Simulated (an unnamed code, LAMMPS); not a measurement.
# Hybrid functionals on glassy Na2MgSi3O8 (112 atoms)

Aim: see how levels and forces of glassy Na2MgSi3O8 (112 atoms) change from semilocal to hybrid functionals, and at what cost.

Method: Kohn-Sham DFT, PBE, PAW (set soft_2), plane waves, in the unnamed code.

Measured values to set the calculation against. The average number of oxygens around magnesium in melt-quenched Na2MgSi3O8 glass was derived from the proportions of four- and six-coordinated Mg seen by ultrahigh-field 25Mg NMR at room temperature (“Evidence for Mixed Mg Coordination Environments in Silicate Glasses: Results from 25Mg NMR Spectroscopy at 35.2 T”, 2023, PMC10726351): number of O about Mg 4.5.

**1. Set-up**

The cell holds 112 atoms: 8 Mg, 16 Na, 64 O and 24 Si. Cell: a = 11.203 Å, b = 11.203 Å, c = 11.203 Å, α = 90.0°, β = 90.0°, γ = 90.0°. 112 atoms (8 Mg, 16 Na, 64 O, 24 Si) placed at random at 2.58 g/cm³, melted at 4500 K for 20 ps at fixed volume with the Morse and Coulomb pair potential with partial charges (Pedone, Malavasi, Menziani, Cormack and Segre, J. Phys. Chem. B 110, 11780 (2006)). Quenched from 4500 K to 300 K at 10 K/ps and fixed volume, held 20 ps at zero pressure.

Limits known from the start: The quench rate of 10 K/ps far exceeds what a furnace or splat quench reaches, so expect more defects and frozen-in strain than in a real sample. The network of bonds at the start is that of the classical potential that made the cell, and needn't be the one that DFT or experiment would give. The Brillouin zone is sampled at Γ only, in a cell whose shortest periodic width is 11 Å.

**2. How the cell was made**

A classical potential supplies the starting structure, since it reaches far longer times than DFT.

This step: classical MD, Morse and Coulomb pair potential with partial charges (Pedone, Malavasi, Menziani, Cormack and Segre, J. Phys. Chem. B 110, 11780 (2006)) (LAMMPS 22 Jul 2025 - Update 4).

Contents of in.lmp:

```
# melt-quench of Mg8Na16O64Si24
units metal
atom_style charge
boundary p p p
region box block 0 11.3338 0 11.3338 0 11.3338
create_box 4 box
mass 1 24.3050   # Mg
mass 2 22.9898   # Na
mass 3 15.9990   # O
mass 4 28.0850   # Si
create_atoms 1 random 8 771703 NULL overlap 1.5 maxtry 2000
create_atoms 2 random 16 771710 NULL overlap 1.5 maxtry 2000
create_atoms 3 random 64 771717 NULL overlap 1.5 maxtry 2000
create_atoms 4 random 24 771724 NULL overlap 1.5 maxtry 2000
pair_style hybrid/overlay pedone 5.5 coul/long 8.0
pair_coeff * * coul/long
pair_coeff 1 3 pedone 0.038908 2.281000 2.586153 5   # Mg-O
pair_coeff 2 3 pedone 0.023363 1.763867 3.006315 5   # Na-O
pair_coeff 3 3 pedone 0.042395 1.379316 3.618701 22   # O-O
pair_coeff 3 4 pedone 0.340554 2.006700 2.100000 1   # Si-O
set type 1 charge 1.2
set type 2 charge 0.6
set type 3 charge -1.2
set type 4 charge 2.4
kspace_style pppm 1.0e-4
neigh_modify delay 0 every 1 check yes
thermo_style custom step time temp pe press density
thermo_modify norm yes
timestep 0.002
thermo 100
min_style cg
minimize 1e-4 1e-4 200 2000
reset_timestep 0
velocity all create 4500 771704 mom yes dist gaussian
# [... 11 lines left out ...]
fix md all nvt temp 4500 300 0.2
run 210000 post no
unfix md
thermo 3333
fix md all npt temp 300 300 0.2 iso 0 0 2
run 10000 post no
unfix md
write_dump all custom glass.dump id type xs ys zs modify sort id
```

Run with:

```console
> lmp -in in.lmp -log none -nocite
```

Numbers of over 12 decimals in the logs are rounded to 6 here.

Output:

```text
LAMMPS (22 Jul 2025 - Update 4)
Created orthogonal box = (0 0 0) to (11.3338 11.3338 11.3338)
Created 8 atoms
Created 16 atoms
Created 64 atoms
Created 24 atoms
PPPM initialization ...
  G vector (1/distance) = 0.37883733
  grid = 12 12 12
  estimated relative force accuracy = 6.290111e-05
   Step          Time           Temp          PotEng         Press         Density
         0   0              0              0.54038245     668773.82      2.5779794
        98   0.196          0             -13.256044      11998.503      2.5779794
Minimization stats:
  Stopping criterion = energy tolerance
  Energy initial, next-to-last, final =
      0.54038244684245  -13.2547794195448  -13.2560439572982
  Force two-norm initial, final = 312.13544 2.3314552
  Iterations, force evaluations = 98 126
   Step          Time           Temp          PotEng         Press         Density
[... 7 lines left out ...]
      3332   6.664          4816.7862     -12.692852      46727.553      2.5779794
      4998   9.996          4656.1044     -12.640967      73591.408      2.5779794
      6664   13.328         4657.6961     -12.577112      112041.38      2.5779794
      8330   16.66          4793.7785     -12.685388      79033.841      2.5779794
      9996   19.992         4504.8433     -12.577053      72602.218      2.5779794
[... 1 line left out ...]
   Step          Time           Temp          PotEng         Press         Density
[... 12 lines left out ...]
   Step          Time           Temp          PotEng         Press         Density
[... 1 line left out ...]
    223311   446.622        319.22403     -13.377016      4120.9112      2.736208
    226644   453.288        279.48401     -13.373598      4837.9556      2.6970019
    229977   459.954        282.16215     -13.378455     -4697.7743      2.6904859
    231000   462            304.82666     -13.373539     -17132.111      2.6694734
```

**3. Plane-wave single point**

The first run fixes the reference, at a cutoff of 420 eV.

Contents of input.yaml:

```yaml
crystal:
  lattice:
    - [11.20281, 0.0, 0.0]
    - [0.0, 11.20281, 0.0]
    - [0.0, 0.0, 11.20281]
  atoms:
    - { symbol: Mg, position: [0.49289, 0.63857, 0.17389] }
    - { symbol: Mg, position: [0.56546, 0.0252, 0.3852] }
    - { symbol: Mg, position: [0.40186, 0.02516, 0.60196] }
    - { symbol: Mg, position: [0.23163, 0.79832, 0.77523] }
    - { symbol: Mg, position: [0.69733, 0.79846, 0.31259] }
    - { symbol: Mg, position: [0.48293, 0.62347, 0.6753] }
    - { symbol: Mg, position: [0.91562, 0.46092, 0.58757] }
    - { symbol: Mg, position: [0.09101, 0.37908, 0.97946] }
    - { symbol: Na, position: [0.92082, 0.19016, 0.73754] }
    - { symbol: Na, position: [0.26829, 0.58976, 0.56449] }
    - { symbol: Na, position: [0.47992, 0.93975, 0.17926] }
    - { symbol: Na, position: [0.6887, 0.59475, 0.5788] }
    - { symbol: Na, position: [0.99343, 0.6954, 0.89055] }
    - { symbol: Na, position: [0.1139, 0.01238, 0.52916] }
    - { symbol: Na, position: [0.84906, 0.25045, 0.03801] }
    - { symbol: Na, position: [0.15171, 0.58194, 0.82788] }
    - { symbol: Na, position: [0.65456, 0.09328, 0.71451] }
    - { symbol: Na, position: [0.60539, 0.85156, 0.58737] }
    - { symbol: Na, position: [0.0421, 0.30061, 0.25006] }
    - { symbol: Na, position: [0.69093, 0.98524, 0.04504] }
    - { symbol: Na, position: [0.89242, 0.24727, 0.44353] }
    - { symbol: Na, position: [0.4487, 0.55839, 0.91768] }
    - { symbol: Na, position: [0.28674, 0.01007, 0.31512] }
    - { symbol: Na, position: [0.31344, 0.47451, 0.10346] }
    - { symbol: O, position: [0.52339, 0.05961, 0.93826] }
    - { symbol: O, position: [0.18509, 0.05192, 0.95829] }
    - { symbol: O, position: [0.11528, 0.67438, 0.25728] }
    - { symbol: O, position: [0.26097, 0.4076, 0.4279] }
    - { symbol: O, position: [0.07644, 0.69258, 0.4782] }
    - { symbol: O, position: [0.27648, 0.31972, 0.64479] }
    - { symbol: O, position: [0.93142, 0.01942, 0.39466] }
    - { symbol: O, position: [0.37458, 0.20616, 0.82708] }
    - { symbol: O, position: [0.06017, 0.36267, 0.55152] }
    - { symbol: O, position: [0.66043, 0.21976, 0.3931] }
    - { symbol: O, position: [0.80458, 0.86088, 0.78889] }
    - { symbol: O, position: [0.32814, 0.66114, 0.75151] }
    - { symbol: O, position: [0.28732, 0.74265, 0.41077] }
    - { symbol: O, position: [0.10638, 0.88582, 0.35803] }
    - { symbol: O, position: [0.54539, 0.46546, 0.73676] }
    - { symbol: O, position: [0.61353, 0.83343, 0.91118] }
    - { symbol: O, position: [0.72945, 0.76073, 0.14604] }
    - { symbol: O, position: [0.79559, 0.44542, 0.46776] }
    - { symbol: O, position: [0.8141, 0.07807, 0.88578] }
    - { symbol: O, position: [0.85407, 0.22971, 0.24688] }
    - { symbol: O, position: [0.28677, 0.89554, 0.13687] }
    - { symbol: O, position: [0.88355, 0.87538, 0.99532] }
    - { symbol: O, position: [0.84696, 0.07115, 0.60288] }
    - { symbol: O, position: [0.63471, 0.70302, 0.72399] }
    - { symbol: O, position: [0.70673, 0.48113, 0.249] }
    - { symbol: O, position: [0.05709, 0.2256, 0.04274] }
    - { symbol: O, position: [0.78008, 0.65769, 0.37969] }
    - { symbol: O, position: [0.0155, 0.99743, 0.82656] }
    - { symbol: O, position: [0.91876, 0.85298, 0.54756] }
    - { symbol: O, position: [0.69435, 0.05879, 0.23189] }
    - { symbol: O, position: [0.05915, 0.02801, 0.1746] }
    - { symbol: O, position: [0.14304, 0.18978, 0.78045] }
    - { symbol: O, position: [0.5437, 0.48934, 0.08109] }
    - { symbol: O, position: [0.51609, 0.77526, 0.29222] }
    - { symbol: O, position: [0.44977, 0.12224, 0.26475] }
    - { symbol: O, position: [0.4943, 0.37546, 0.45659] }
    - { symbol: O, position: [0.90119, 0.62458, 0.62992] }
    - { symbol: O, position: [0.41097, 0.55956, 0.32099] }
    - { symbol: O, position: [0.10551, 0.48255, 0.12301] }
    - { symbol: O, position: [0.43421, 0.90431, 0.46436] }
    - { symbol: O, position: [0.22197, 0.38312, 0.86202] }
    - { symbol: O, position: [0.59594, 0.27846, 0.86256] }
    - { symbol: O, position: [0.16081, 0.78316, 0.95626] }
    - { symbol: O, position: [0.18482, 0.18996, 0.46853] }
    - { symbol: O, position: [0.93848, 0.66721, 0.10138] }
    - { symbol: O, position: [0.39186, 0.34805, 0.25227] }
    - { symbol: O, position: [0.35847, 0.68962, 0.05727] }
    - { symbol: O, position: [0.72389, 0.93063, 0.45561] }
    - { symbol: O, position: [0.37767, 0.87067, 0.9233] }
    - { symbol: O, position: [0.76707, 0.45299, 0.02955] }
    - { symbol: O, position: [0.64772, 0.28699, 0.63249] }
    - { symbol: O, position: [0.07489, 0.75435, 0.69532] }
    - { symbol: O, position: [0.93377, 0.5187, 0.28403] }
    - { symbol: O, position: [0.78186, 0.646, 0.88992] }
    [... 28 atom lines left out ...]
    - { symbol: Si, position: [0.79912, 0.53075, 0.34821] }
    - { symbol: Si, position: [0.88246, 0.95691, 0.86185] }
    - { symbol: Si, position: [0.99901, 0.96141, 0.28228] }
    - { symbol: Si, position: [0.83082, 0.51101, 0.91245] }
    - { symbol: Si, position: [0.64382, 0.37051, 0.7577] }
    - { symbol: Si, position: [0.7131, 0.19067, 0.25795] }
kpoints:
  mp_grid: { grid: [1, 1, 1] }
hamiltonian:
  xc: pbe
scf:
  occupations: { method: fixed }
output:
  forces: true
  stress: true
  populations: true
  dos:
    method: { smearing: { sigma: 0.08 } }
    de: 0.1
    projected: { site_lists: { Mg: [Mg], Na: [Na], O: [O], Si: [Si] } }
  eigenvalues: true
  write_density: true
  write_potential: true
  volumetric_format: npy
```

Run with:

```console
> dft run input.yaml --threads 5 --pin off --max-ram 76800MiB --backend cuda --events-out ev --progress --plain --runs-dir out
```

Output:

```text
Engine: dft, x86_64-unknown-linux-gnu
Pseudopotentials: kind: paw
Pseudopotential: Mg, paw, valence charge 10, recommended cutoff 420 eV (normal), Mg.paw
Pseudopotential: Na, paw, valence charge 9, recommended cutoff 420 eV (normal), Na.paw
Pseudopotential: O, paw, valence charge 6, recommended cutoff 420 eV (normal), O.paw
Pseudopotential: Si, paw, valence charge 4, recommended cutoff 420 eV (normal), Si.paw
Functional definition: PBE
  parameter kappa = 0.804
  parameter beta = 0.066725
  exchange = pbe_x(kappa = kappa, mu = beta*pi^2/3)
  correlation = pbe_c(beta = beta)
device memory: the entry about to start is reckoned to put 4.5 GiB on a device that reports 78.6 GiB free
GPU FFT provider: cuFFT
GPU libraries: cuBLAS 13.8.2, cuFFT 12.4.0, cuSOLVER 12.3.4
Crystal: 112 atoms, lattice volume = 1405.986 Å³
Basis set: ecut = 420 eV, 27609 PW (Γ), exchange–correlation on 150×150×150 points (8 copies of the dense FFT grid, shifted against one another)
Bands: 464, of which v1, the nominal top of the filled ones, is band 352 counted from 1 (351 counted from 0)
Symmetry: 1 space group operations
Space group: P1 (ITA 1), of the structure as read, at distance tolerance 1.1e-4 Å
k-points: 1
Non-local potential: Mg, projectors of the file, l = 0: 3, l = 1: 2, l = 2: 1
Non-local potential: Na, projectors of the file, l = 0: 3, l = 1: 2, l = 2: 1
Non-local potential: O, projectors of the file, l = 0: 2, l = 1: 2, l = 2: 1
Non-local potential: Si, projectors of the file, l = 0: 2, l = 1: 2, l = 2: 2
PAW form: soft (Blöchl's): semilocal exchange-correlation on the pseudo side does not see the compensation charge
PAW one-centre angular grid: Mg, 110 points (default); XC on 64 Gauss nodes
PAW one-centre angular grid: Na, 110 points (default); XC on 64 Gauss nodes
PAW one-centre angular grid: O, 110 points (default); XC on 64 Gauss nodes
PAW one-centre angular grid: Si, 110 points (default); XC on 64 Gauss nodes
Initial density: superposition of atomic densities (neutral atoms: chi_scale 0, normalization atom), corrected by the library's trained network
Initial wavefunctions: pseudopotential atomic-orbital guess
GPU buffer pool allocated for 421875 grid points (all kernels)
GPU transforms: local potential and band sums: pruned to the plane-wave sphere, on 75×75×75
Functional: x = pbe(κ = 0.804, μ = 0.219515), c = pbe(β = 0.066725)
SCF iter   1: F=—  HF=-90860.169439 eV  |F-HF|=—  |Δ(HF+E_count)|=         —  Δρ=2.42e-3  dr2=1.65e-1  ethr=1.77e-3  ⟨swp⟩=5.0  Hψ=1585  notcnv=0  defer=110
preconditioner: auto → Resta (q_TF=auto, 2.431 Å⁻¹)  ε∞=2.8  [insulator: Δε(μ)=2.507 eV  Ē_g=17.976 eV  n_scr=340 (ndim 8)  ℏωp=24.4 eV  f_vac=0.105  ε∞_Penn≈2.8]
SCF iter   2: F=—  HF=-90860.134271 eV  |F-HF|=—  |Δ(HF+E_count)|=   3.52e-2  Δρ=1.40e-3  dr2=4.04e-2  ethr=2.34e-5  ⟨swp⟩=2.0  Hψ=839  notcnv=0  defer=110
SCF iter   3: F=—  HF=-90860.131803 eV  |F-HF|=—  |Δ(HF+E_count)|=   2.47e-3  Δρ=6.14e-4  dr2=1.18e-2  ethr=5.73e-6  ⟨swp⟩=3.0  Hψ=664  notcnv=0  defer=110
SCF iter   4: F=—  HF=-90860.131586 eV  |F-HF|=—  |Δ(HF+E_count)|=   2.17e-4  Δρ=2.50e-4  dr2=9.88e-4  ethr=1.67e-6  ⟨swp⟩=3.0  Hψ=556  notcnv=0  defer=110
SCF iter   5: F=—  HF=-90860.127887 eV  |F-HF|=—  |Δ(HF+E_count)|=   3.70e-3  Δρ=1.66e-4  dr2=3.42e-4  ethr=1.40e-7  ⟨swp⟩=2.0  Hψ=660  notcnv=0  defer=110
SCF iter   6: F=—  HF=-90860.127833 eV  |F-HF|=—  |Δ(HF+E_count)|=   5.40e-5  Δρ=4.50e-5  dr2=2.85e-5  ethr=4.86e-8  ⟨swp⟩=2.0  Hψ=561  notcnv=0  defer=110
SCF iter   7: F=—  HF=-90860.130402 eV  |F-HF|=—  |Δ(HF+E_count)|=   2.57e-3  Δρ=2.19e-5  dr2=6.48e-6  ethr=4.04e-9  ⟨swp⟩=2.0  Hψ=812  notcnv=0  defer=108
SCF iter   8: F=—  HF=-90860.130405 eV  |F-HF|=—  |Δ(HF+E_count)|=   2.34e-6  Δρ=9.85e-6  dr2=1.26e-6  ethr=9.21e-10  ⟨swp⟩=2.0  Hψ=658  notcnv=0  defer=108
SCF iter   9: F=—  HF=-90860.130405 eV  |F-HF|=—  |Δ(HF+E_count)|=   5.51e-7  Δρ=3.09e-6  dr2=1.32e-7  ethr=1.79e-10  ⟨swp⟩=2.0  Hψ=658  notcnv=0  defer=108
SCF iter  10: F=-90860.130405 eV  HF=-90860.130405 eV  |F-HF|=2.47e-10  |Δ(HF+E_count)|=   8.11e-8  Δρ=1.52e-6  dr2=3.04e-8  ethr=1.42e-11  ⟨swp⟩=22.0  Hψ=3961  notcnv=0
SCF 1 converged in 10 iterations: F = -90860.130405 eV  dr2 = 3.04e-8
  greatest PAW one-centre occupation: 1.000 electrons in one spin orbital (limit 2), on the Mg atom at site 6 (counted from 0), in its partial waves of l = 1
SCF converged after 10 iterations
Free energy (F): -90860.130405 eV
Harris-Foulkes:  -90860.130405 eV  (|F-HF|=2.47e-10)
Internal energy: -90860.130405 eV  (E = F + TS)
E sigma→0 (E₀):  -90860.130405 eV
Fermi energy:    5.308662 eV
--- Per-component energies (eV) ---
  E_band       = -7450.464957
  E_kinetic    = 15061.373855
  E_local      = -62167.649865  (includes V_loc(G=0)·N_el)
  E_nonlocal   = 6265.550069
  E_hartree    = 22501.867904
  E_xc         = -6979.489516
  E_vxc        = -8350.663692  (∫ρ·V_xc dr)
  E_paw        = -29025.556199  (= ΣΔE_a)
  E_vpaw       = -3262.970419  (= ΣTr[D̂ρ^β])
  E_aug_tail   = 0.162447  (compensation charges beyond the density's cutoff)
  E_ewald      = -36516.389100
  E_smearing   = -0.000000  (= −TS)
  E_closure    = 0.000000  (closes the sum)
  Σ components = -90860.130405   (vs F -90860.130405, Δ=0.00e0)
--- Forces (eV/Å), atoms counted from 1 ---
  atom   1  Mg    -0.48125645     0.01823960    -0.10926118
  atom   2  Mg     0.14103358     1.40167076     0.60510583
  atom   3  Mg    -0.31428161    -0.94149041     1.06742912
  atom   4  Mg    -0.38557024     0.49236297    -0.21023549
  atom   5  Mg     1.20283480    -0.74002524     0.53934755
  atom   6  Mg    -0.57116024     0.18085340     1.20762287
  atom   7  Mg     1.18572479     0.59768201    -0.65752352
  atom   8  Mg    -0.17056611     0.28526491     0.06683299
  atom   9  Na     0.35049524    -0.11996612     0.31321918
  atom  10  Na    -0.65281116    -0.00945245    -0.12683734
  atom  11  Na    -0.62975805    -0.14564618    -0.96875785
  atom  12  Na     0.93249669    -0.26597316    -1.12183292
  atom  13  Na    -0.46711274     1.25521575     0.23091388
  atom  14  Na    -0.21394838     0.06740384     0.34335420
[...]
atom 111  Si    -1.80050594    -0.67380648     0.04109450
  atom 112  Si     2.98742808     4.29600086     0.11362183
  max |Σ_I F_I| component: 2.13e-4 eV/Å
--- Stress (GPa, compression-positive) ---
        3.815578       0.113958       0.399771
        0.113958       5.207351       1.896037
        0.399773       1.896035       3.861057
  P = ⅓ Tr σ = 4.2947 GPa (42.947 kbar)
--- Band table (eV) ---
  k-point 0: bands = ["-70.1326", "-69.8731", "-69.5385", "-69.3120", [... 448 levels ...], "14.8586", "14.8936", "14.8998", "14.9522", "14.9620", "15.0227", "15.0659", "15.1280", "15.1466", "15.1973", "15.2189", "15.2573"]
--- Löwdin populations: 112 sites ---
  site symbol       q [e]
     0     Mg      8.3737
     1     Mg      8.4138
     2     Mg      8.3802
[...]
111     Si      2.3899
  spilling = 0.009914 (of n_electrons = 704.000000)
```

Run time: 4.2 s. Hardware: 1 × NVIDIA H100 80GB HBM3 with 5 threads of AMD EPYC 7R13 (Zen 3), shared host; peak memory 1.2 GiB.

In the SCF lines HF is the Harris–Foulkes energy and dr2 the Hartree energy of the density residual, in eV; the loop may stop once dr2 is under the threshold and the program's other checks hold. Hψ counts applications of the Hamiltonian.

That memory is the host's; the program planned up to 4.5 GiB on the GPU.

Read from the output:

| Quantity | Value |
| --- | --- |
| free energy | -90860.1304 eV |
| free energy per atom | -811.2512 eV/atom |
| SCF cycles | 10 |
| pressure | 4.295 GPa |
| r.m.s. force component | 1.344 eV/Å |
| longest force | 7.142 eV/Å |
| Fermi energy | 5.309 eV |
| gap (highest filled to lowest empty level) | 2.155 eV |
| spilling of the projection | 0.009914 |

The r.m.s. force component of 1.3 eV/Å and the pressure of 4.3 GPa set the scale for the differences below.

[end of part 1 of 4]

[Logs are printed without paths, hosts, clocks, repeated set-up lines and the standing remarks that a program may print on its own settings, such as how far it seeks lower states.]

[Hosts, paths, dates, database ids (printed as entryN), source tags and the programs' standing remarks are cut or masked in the printed files.]
